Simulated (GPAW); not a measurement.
# Calculated records

```json
{"subject": "BaS: optical spectrum from first principles", "lattice_ang": [[0.0, 3.1938, 3.1938], [3.1938, 0.0, 3.1938], [3.1938, 3.1938, 0.0]], "atoms": [["Ba", 0.0, 0.0, 0.0], ["S", 0.5, 0.5, 0.5]], "method": "DFT, PBE, plane-wave PAW (GPAW data sets), scalar-relativistic, RPA, optical limit", "program": "GPAW 26.7.0", "settings": "response mesh 9×9×9, line width 0.15 eV, local field cutoff 50 eV, cutoff 500 eV, RPA kernel", "cost": "1 run, 9.8 s in all on 1 thread of Arm Neoverse V1, shared host (the runs of this entry)", "notes": "Excitons and phonon-assisted transitions are missing; PBE gaps are as a rule too small, which pulls the onset down and ε∞ up. Distinct maxima of Im ε, read by a parabola through the highest points, lie at 5.55 eV (5.3), 6.23 eV (6.1), 6.83 eV (6.4) and 9.32 eV (2.1). Spin-orbit coupling is left out although heavy atoms are present.", "results": {"electronic_dielectric_constant_eps_infinity_mean_over_x_y_and_z_by_symmetry_where_fewer_were_run_rpa": "4.49", "main_peak_of_im_epsilon_first_axis": "6.83 eV", "centre_of_weight_of_the_strongest_loss_peak_in_the_window_first_axis": "11.1 eV"}}
```

[Machine, clock and banner lines and Python warnings are left out of the logs.]

[Logs are printed without paths, hosts, clocks, repeated set-up lines and the standing remarks that a program may print on its own settings, such as how far it seeks lower states.]

[Hosts, paths, dates, database ids (printed as entryN), source tags and the programs' standing remarks are cut or masked in the printed files.]
